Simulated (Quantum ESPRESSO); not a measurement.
# λ and ρ(T) of ZrN (Fm-3m) from pw.x, ph.x and EPW, part 2 of 4

Wanted: λ, Tc and ρ(T) of ZrN (Fm-3m) from Quantum ESPRESSO and EPW.

Quantum ESPRESSO 7.5; DFT PBE, scalar-relativistic, plane waves, PseudoDojo 0.4.1 norm-conserving pseudopotentials.

So far. Step 2 (Relaxation): The volume ends at 12.13 Å³ an atom, -0.3 % from the start. Step 3 (Ground state): The Fermi level lies at 17.66 eV and the pressure is -0.002 GPa.

**4. Phonons on the coarse mesh**

ph.x gives the dynamical matrices and the changes of the potential on a coarse q mesh, which EPW interpolates.

The input, ph.in:

```
phonons
&inputph
   prefix = 'x'
   outdir = './tmp'
   tr2_ph = 1.0d-14
   fildyn = 'x.dyn'
   fildvscf = 'dvscf'
   ldisp = .true.
   nq1 = 3
   nq2 = 3
   nq3 = 3
   alpha_mix(1) = 0.5
   amass(1) = 91.224
   amass(2) = 14.007
/
```

Launch:

```sh
$ OMP_NUM_THREADS=1 mpirun -n 8 ph.x -nk 8 -in ph.in > ph.out
```

The program printed:

```text
[banner, memory and clock lines left out]
Program PHONON v.7.5

     ./tmp/x.save/

     IMPORTANT: XC functional enforced from input :
     Exchange-correlation= PBE
                           (   1   4   3   4   0   0   0)
     Any further DFT definition will be discarded
     Please, verify this is what you really want

     G-vector sticks info

     Reading collected, re-writing distributed wavefunctions in ./tmp/

     Dynamical matrices for ( 3, 3, 3)  uniform grid of q-points
     (   4 q-points):
       N         xq(1)         xq(2)         xq(3)
       1   0.000000000   0.000000000   0.000000000
       2   0.235702260   0.235702260  -0.235702260
       3   0.471404521   0.000000000  -0.000000000
       4  -0.000000000  -0.471404521   0.471404521

     Number and degeneracy of irreps per q-point
       N         xq(1)         xq(2)         xq(3)   N irreps
       1   0.000000000   0.000000000   0.000000000       2
        3   3
       2   0.235702260   0.235702260  -0.235702260       4
        1   1   2   2
       3   0.471404521   0.000000000  -0.000000000       4
        1   1   2   2
       4  -0.000000000  -0.471404521   0.471404521       6
     No degeneracy

     Saving dvscf to file. Distribute only q points, not irreducible representations.

     Calculation of q =    0.0000000   0.0000000   0.0000000

     phonons

     bravais-lattice index     =            0
     lattice parameter (alat)  =       6.1412  a.u.
     unit-cell volume          =     163.7712 (a.u.)^3
     number of atoms/cell      =            2
     number of atomic types    =            2
     kinetic-energy cut-off    =      84.0000  Ry
     charge density cut-off    =     336.0000  Ry
     convergence threshold     =      1.0E-14
     beta                      =       0.5000
     number of iterations used =            4
     Exchange-correlation= PBE
                           (   1   4   3   4   0   0   0)

     celldm(1)=    6.14117  celldm(2)=    0.00000  celldm(3)=    0.00000
     celldm(4)=    0.00000  celldm(5)=    0.00000  celldm(6)=    0.00000

     crystal axes: (cart. coord. in units of alat)
               a(1) = (  0.0000  0.7071  0.7071 )
               a(2) = (  0.7071  0.0000  0.7071 )
               a(3) = (  0.7071  0.7071  0.0000 )

     reciprocal axes: (cart. coord. in units 2 pi/alat)
               b(1) = ( -0.7071  0.7071  0.7071 )
               b(2) = (  0.7071 -0.7071  0.7071 )
               b(3) = (  0.7071  0.7071 -0.7071 )

     Atoms inside the unit cell:

     Cartesian axes

     site n.  atom      mass           positions (alat units)
        1  Zr     91.2240   tau(    1) = (    0.70711    0.70711    0.70711  )
        2  N      14.0070   tau(    2) = (    0.00000    0.00000    0.00000  )

     Computing dynamical matrix for
                    q = (   0.0000000   0.0000000   0.0000000 )

     49 Sym.Ops. (with q -> -q+G )

     G cutoff =  320.9824  (  16889 G-vectors)     FFT grid: ( 36, 36, 36)

     number of k points=    35  Marzari-Vanderbilt smearing, width (Ry)=  0.0200

     PseudoPot. # 1 for Zr read from file:
     ./pseudo/Zr.upf
     Pseudo is Norm-conserving + core correction, Zval = 12.0
     Using radial grid of 1622 points,  6 beta functions with:
                l(1) =   0
                l(2) =   0
                l(3) =   1
                l(4) =   1
                l(5) =   2
                l(6) =   2

     PseudoPot. # 2 for N  read from file:
     ./pseudo/N.upf
     Pseudo is Norm-conserving + core correction, Zval =  5.0
     Using radial grid of 1058 points,  4 beta functions with:
                l(1) =   0
                l(2) =   0
                l(3) =   1
                l(4) =   1

     Mode symmetry, O_h (m-3m)  point group:

     Atomic displacements:
     There are    2 irreducible representations

     Representation     1      3 modes -  To be done

     Representation     2      3 modes -  To be done

     Alpha used in Ewald sum =   2.8000

     Representation #   1 modes #   1   2   3

     Self-consistent Calculation

     Pert. #  1: Fermi energy shift (Ry) =    -3.9851E-26    -6.2693E-38
     Pert. #  2: Fermi energy shift (Ry) =    -2.1003E-26    -1.8808E-37
     Pert. #  3: Fermi energy shift (Ry) =    -7.7010E-26    -3.1347E-37

      thresh= 1.000E-02 alpha_mix =  0.500 |ddv_scf|^2 =  5.377E-07

     Pert. #  1: Fermi energy shift (Ry) =    -6.1392E-26    -1.4694E-39
     Pert. #  2: Fermi energy shift (Ry) =     3.9313E-26    -3.9183E-39
     Pert. #  3: Fermi energy shift (Ry) =     1.3463E-26    -3.4285E-39

      thresh= 7.332E-05 alpha_mix =  0.500 |ddv_scf|^2 =  2.018E-08

     Pert. #  1: Fermi energy shift (Ry) =    -1.6102E-25    -1.2245E-39
     Pert. #  2: Fermi energy shift (Ry) =     8.7780E-26     1.3469E-39
     Pert. #  3: Fermi energy shift (Ry) =    -8.1318E-26    -1.1020E-39

      thresh= 1.421E-05 alpha_mix =  0.500 |ddv_scf|^2 =  4.161E-10

     Pert. #  1: Fermi energy shift (Ry) =    -2.2618E-26     7.6530E-41
     Pert. #  2: Fermi energy shift (Ry) =     5.7084E-26    -4.5918E-41
     Pert. #  3: Fermi energy shift (Ry) =    -1.7233E-26    -1.3775E-40

      thresh= 2.040E-06 alpha_mix =  0.500 |ddv_scf|^2 =  2.999E-11

     Pert. #  1: Fermi energy shift (Ry) =    -8.6165E-27     9.5662E-42
     Pert. #  2: Fermi energy shift (Ry) =    -7.3778E-26    -5.7397E-42
     Pert. #  3: Fermi energy shift (Ry) =     9.5320E-26     1.1479E-41

      thresh= 5.476E-07 alpha_mix =  0.500 |ddv_scf|^2 =  2.406E-13

     Pert. #  1: Fermi energy shift (Ry) =    -6.6778E-26     2.6785E-41
[...]
thresh= 4.905E-08 alpha_mix =  0.500 |ddv_scf|^2 =  2.482E-15

     End of self-consistent calculation

     Convergence has been achieved

     Representation #   2 modes #   4   5   6

     Self-consistent Calculation

[...]
thresh= 1.000E-02 alpha_mix =  0.500 |ddv_scf|^2 =  1.514E-06

[...]
thresh= 1.230E-04 alpha_mix =  0.500 |ddv_scf|^2 =  3.035E-08

[...]
thresh= 1.742E-05 alpha_mix =  0.500 |ddv_scf|^2 =  2.207E-09

[...]
Pert. #  2: Fermi energy shift (Ry) =     1.9387E-26    -2.6020E-40
     Pert. #  3: Fermi energy shift (Ry) =     8.6165E-27     1.2245E-40

      thresh= 4.697E-06 alpha_mix =  0.500 |ddv_scf|^2 =  6.136E-12

     Pert. #  1: Fermi energy shift (Ry) =     2.5849E-26    -4.0178E-41
     Pert. #  2: Fermi energy shift (Ry) =     8.6165E-27     5.7397E-42
     Pert. #  3: Fermi energy shift (Ry) =     1.2925E-26    -3.8265E-42

      thresh= 2.477E-07 alpha_mix =  0.500 |ddv_scf|^2 =  5.190E-13

[...]
reciprocal axes: (cart. coord. in units 2 pi/alat)
               b(1) = ( -0.707107  0.707107  0.707107 )
               b(2) = (  0.707107 -0.707107  0.707107 )
               b(3) = (  0.707107  0.707107 -0.707107 )

     PseudoPot. # 1 for Zr read from file:
     ./pseudo/Zr.upf
     Pseudo is Norm-conserving + core correction, Zval = 12.0
     Using radial grid of 1622 points,  6 beta functions with:
                l(1) =   0
                l(2) =   0
                l(3) =   1
                l(4) =   1
                l(5) =   2
                l(6) =   2

     PseudoPot. # 2 for N  read from file:
     ./pseudo/N.upf
     Pseudo is Norm-conserving + core correction, Zval =  5.0
     Using radial grid of 1058 points,  4 beta functions with:
[...]
atomic species   valence    mass     pseudopotential
     Zr               12.00    91.22400     Zr( 1.00)
     N                 5.00    14.00700     N ( 1.00)

     48 Sym. Ops., with inversion, found

   Cartesian axes

     site n.     atom                  positions (alat units)
         1        Zr     tau(   1) = (   0.7071068   0.7071068   0.7071068  )
         2        N      tau(   2) = (   0.0000000   0.0000000   0.0000000  )

     number of k points=   450  Marzari-Vanderbilt smearing, width (Ry)=  0.0200

     Number of k-points >= 100: set verbosity='high' to print them.

     Dense  grid:    16889 G-vectors     FFT dimensions: (  36,  36,  36)

     The potential is recalculated from file :
     ./tmp/_ph0/x.q_4/x.save/charge-density

     Starting wfcs are   14 atomic wfcs

     Band Structure Calculation
     Davidson diagonalization with overlap

     ethr =  5.88E-11,  avg # of iterations = 14.3

     End of band structure calculation

     Number of k-points >= 100: set verbosity='high' to print the bands.

     the Fermi energy is    17.6609 ev

     Writing config to output data dir ./tmp/_ph0/x.q_4/x.save/ :
     XML data file

     phonons

     bravais-lattice index     =            0
     lattice parameter (alat)  =       6.1412  a.u.
     unit-cell volume          =     163.7712 (a.u.)^3
     number of atoms/cell      =            2
     number of atomic types    =            2
     kinetic-energy cut-off    =      84.0000  Ry
     charge density cut-off    =     336.0000  Ry
     convergence threshold     =      1.0E-14
     beta                      =       0.5000
     number of iterations used =            4
     Exchange-correlation= PBE
                           (   1   4   3   4   0   0   0)

     celldm(1)=    6.14117  celldm(2)=    0.00000  celldm(3)=    0.00000
     celldm(4)=    0.00000  celldm(5)=    0.00000  celldm(6)=    0.00000

     crystal axes: (cart. coord. in units of alat)
               a(1) = (  0.0000  0.7071  0.7071 )
               a(2) = (  0.7071  0.0000  0.7071 )
               a(3) = (  0.7071  0.7071  0.0000 )

     reciprocal axes: (cart. coord. in units 2 pi/alat)
               b(1) = ( -0.7071  0.7071  0.7071 )
               b(2) = (  0.7071 -0.7071  0.7071 )
               b(3) = (  0.7071  0.7071 -0.7071 )

     Atoms inside the unit cell:

     Cartesian axes

     site n.  atom      mass           positions (alat units)
        1  Zr     91.2240   tau(    1) = (    0.70711    0.70711    0.70711  )
        2  N      14.0070   tau(    2) = (    0.00000    0.00000    0.00000  )

     Computing dynamical matrix for
                    q = (  -0.0000000  -0.4714045   0.4714045 )

      4 Sym.Ops. (no q -> -q+G )

     G cutoff =  320.9824  (  16889 G-vectors)     FFT grid: ( 36, 36, 36)

     number of k points=   450  Marzari-Vanderbilt smearing, width (Ry)=  0.0200

     PseudoPot. # 1 for Zr read from file:
     ./pseudo/Zr.upf
     Pseudo is Norm-conserving + core correction, Zval = 12.0
     Using radial grid of 1622 points,  6 beta functions with:
[...]
l(3) =   1
                l(4) =   1
                l(5) =   2
                l(6) =   2

     PseudoPot. # 2 for N  read from file:
     ./pseudo/N.upf
     Pseudo is Norm-conserving + core correction, Zval =  5.0
     Using radial grid of 1058 points,  4 beta functions with:
                l(1) =   0
                l(2) =   0
                l(3) =   1
                l(4) =   1

     Mode symmetry, C_2v (mm2)  point group:

     Atomic displacements:
     There are    6 irreducible representations

     Representation     1      1 modes -  To be done

     Representation     2      1 modes -  To be done

     Representation     3      1 modes -  To be done

     Representation     4      1 modes -  To be done

     Representation     5      1 modes -  To be done

     Representation     6      1 modes -  To be done

     Alpha used in Ewald sum =   2.8000

     Representation #   1 mode #   1

     Self-consistent Calculation

[...]
End of self-consistent calculation

     Convergence has been achieved

     Representation #   2 mode #   2

     Self-consistent Calculation

[...]
End of self-consistent calculation

     Convergence has been achieved

     Representation #   3 mode #   3

     Self-consistent Calculation

[...]
End of self-consistent calculation

     Convergence has been achieved

     Representation #   4 mode #   4

     Self-consistent Calculation

[...]
End of self-consistent calculation

     Convergence has been achieved

     Representation #   5 mode #   5

     Self-consistent Calculation

[...]
End of self-consistent calculation

     Convergence has been achieved

     Representation #   6 mode #   6

     Self-consistent Calculation

      thresh= 1.000E-02 alpha_mix =  0.500 |ddv_scf|^2 =  1.162E-04

      thresh= 1.078E-03 alpha_mix =  0.500 |ddv_scf|^2 =  8.181E-06

      thresh= 2.860E-04 alpha_mix =  0.500 |ddv_scf|^2 =  3.850E-08

      thresh= 1.962E-05 alpha_mix =  0.500 |ddv_scf|^2 =  5.356E-10

      thresh= 2.314E-06 alpha_mix =  0.500 |ddv_scf|^2 =  1.633E-11

      thresh= 4.041E-07 alpha_mix =  0.500 |ddv_scf|^2 =  1.366E-12

      thresh= 1.169E-07 alpha_mix =  0.500 |ddv_scf|^2 =  2.612E-14

      thresh= 1.616E-08 alpha_mix =  0.500 |ddv_scf|^2 =  3.883E-16

     End of self-consistent calculation

     Convergence has been achieved

     Number of q in the star =   12
     List of q in the star:
          1  -0.000000000  -0.471404521   0.471404521
          2  -0.000000000   0.471404521   0.471404521
          3  -0.000000000  -0.471404521  -0.471404521
          4   0.471404521   0.471404521  -0.000000000
          5  -0.471404521   0.471404521   0.000000000
          6   0.471404521  -0.471404521   0.000000000
          7  -0.471404521  -0.471404521  -0.000000000
          8   0.000000000   0.471404521  -0.471404521
          9   0.471404521  -0.000000000  -0.471404521
         10   0.471404521  -0.000000000   0.471404521
         11  -0.471404521   0.000000000  -0.471404521
         12  -0.471404521  -0.000000000   0.471404521

     Diagonalizing the dynamical matrix

     q = (   -0.000000000  -0.471404521   0.471404521 )

 **************************************************************************
     freq (    1) =       4.881074 [THz] =     162.815117 [cm-1]
     freq (    2) =       5.709896 [THz] =     190.461620 [cm-1]
     freq (    3) =       6.403846 [THz] =     213.609299 [cm-1]
     freq (    4) =      13.348593 [THz] =     445.261123 [cm-1]
     freq (    5) =      14.145380 [THz] =     471.839095 [cm-1]
     freq (    6) =      14.846599 [THz] =     495.229229 [cm-1]
 **************************************************************************

     Mode symmetry, C_2v (mm2)  point group:

     freq (   1-   1) =        162.8  [cm-1]   --> B_1  D_3  S_3
     freq (   2-   2) =        190.5  [cm-1]   --> A_1  D_1  S_1
     freq (   3-   3) =        213.6  [cm-1]   --> B_2  D_4  S_4
     freq (   4-   4) =        445.3  [cm-1]   --> B_2  D_4  S_4
     freq (   5-   5) =        471.8  [cm-1]   --> A_1  D_1  S_1
     freq (   6-   6) =        495.2  [cm-1]   --> B_1  D_3  S_3
```

The job ended after 6.1 min (8 MPI ranks of Arm Neoverse V2, shared host).

Numbers from this step:

- lowest frequency off the zone centre: 143.6 cm⁻¹
- largest magnitude of the acoustic modes at the zone centre, before the sum rule: 7.019 cm⁻¹

Frequencies at the irreducible wavevectors:

| q1 | q2 | q3 | star | mode 1 (cm⁻¹) | mode 2 (cm⁻¹) | mode 3 (cm⁻¹) | mode 4 (cm⁻¹) | mode 5 (cm⁻¹) | mode 6 (cm⁻¹) |
| --- | --- | --- | --- | --- | --- | --- | --- | --- | --- |
| 0 | 0 | 0 | 1 | -7 | -7 | -7 | 471.7 | 471.7 | 471.7 |
| 0 | 0 | 0.3333 | 8 | 143.6 | 143.6 | 226.8 | 474.7 | 490.4 | 490.4 |
| 0 | 0.3333 | 0.3333 | 6 | 173.4 | 173.4 | 183.5 | 466.7 | 466.7 | 470.6 |
| 0 | 0.3333 | -0.3333 | 12 | 162.8 | 190.5 | 213.6 | 445.3 | 471.8 | 495.2 |

The lowest mode off the zone centre lies at 144 cm⁻¹ and the highest of all solved modes at 495 cm⁻¹, so the solved wavevectors are stable. The acoustic modes at the centre lie within 7.0 cm⁻¹ of zero before the sum rule is imposed.

**5. Bands for the check**

Bands on a path serve later as the test of the Wannier interpolation; inside the frozen window, points that lie on the coarse mesh match by construction, and those between them test it.

The input, bands.in:

```
&control
   calculation = 'bands'
   prefix = 'x'
   outdir = './tmp'
   pseudo_dir = './pseudo'
   verbosity = 'high'
/
&system
   ibrav = 0
   nat = 2
   ntyp = 2
   ecutwfc = 84.0
   occupations = 'smearing'
   smearing = 'mv'
   degauss = 0.02
   nbnd = 41
/
&electrons
   conv_thr = 1.0d-10
/
ATOMIC_SPECIES
 Zr     91.2240  Zr.upf
 N      14.0070  N.upf
CELL_PARAMETERS angstrom
     0.000000000    2.297931100    2.297931100
     2.297931100    0.000000000    2.297931100
     2.297931100    2.297931100    0.000000000
ATOMIC_POSITIONS crystal
 Zr     0.500000000   0.500000000   0.500000000
 N      0.000000000   0.000000000   0.000000000
K_POINTS crystal
38
 0.37500000 0.37500000 0.75000000 0.02631579
 0.34615385 0.34615385 0.69230769 0.02631579
 0.31730769 0.31730769 0.63461538 0.02631579
 0.28846154 0.28846154 0.57692308 0.02631579
[the list of k-points goes on]
```

Launch:

```sh
$ OMP_NUM_THREADS=1 mpirun -n 8 pw.x -nk 8 -in bands.in > bands.out
```

The program printed:

```text
[banner, memory and clock lines left out]
[...]
number of Kohn-Sham states=           41
```

The job ended after 5.6 s (8 MPI ranks; 44 s of CPU time).

**6. States on the coarse mesh**

Wannier functions need the states on a full uniform k mesh, and the couplings need it to be a multiple of the q mesh.

The input, nscf.in:

```
&control
   calculation = 'nscf'
   prefix = 'x'
   outdir = './tmp'
   pseudo_dir = './pseudo'
   verbosity = 'high'
/
&system
   ibrav = 0
   nat = 2
   ntyp = 2
   ecutwfc = 84.0
   occupations = 'smearing'
   smearing = 'mv'
   degauss = 0.02
   nbnd = 41
/
&electrons
   conv_thr = 1.0d-11
/
ATOMIC_SPECIES
 Zr     91.2240  Zr.upf
 N      14.0070  N.upf
CELL_PARAMETERS angstrom
     0.000000000    2.297931100    2.297931100
     2.297931100    0.000000000    2.297931100
     2.297931100    2.297931100    0.000000000
ATOMIC_POSITIONS crystal
 Zr     0.500000000   0.500000000   0.500000000
 N      0.000000000   0.000000000   0.000000000
K_POINTS crystal
729
 0.00000000 0.00000000 0.00000000 0.00137174
 0.00000000 0.00000000 0.11111111 0.00137174
 0.00000000 0.00000000 0.22222222 0.00137174
 0.00000000 0.00000000 0.33333333 0.00137174
[the list of k-points goes on]
```

Launch:

```sh
$ OMP_NUM_THREADS=1 mpirun -n 8 pw.x -nk 8 -in nscf.in > nscf.out
```

The program printed:

```text
[banner, memory and clock lines left out]
[...]
number of Kohn-Sham states=           41
     the Fermi energy is    17.6609 ev
```

Wall time 99 s (8 MPI ranks); 13 min of CPU time.

[end of part 2 of 4]

[The logs of pw.x and epw.x are selected lines.]

[Logs are printed without paths, hosts, clocks, repeated set-up lines and the standing remarks that a program may print on its own settings, such as how far it seeks lower states.]

[Hosts, paths, dates, database ids (printed as entryN), source tags and the programs' standing remarks are cut or masked in the printed files.]
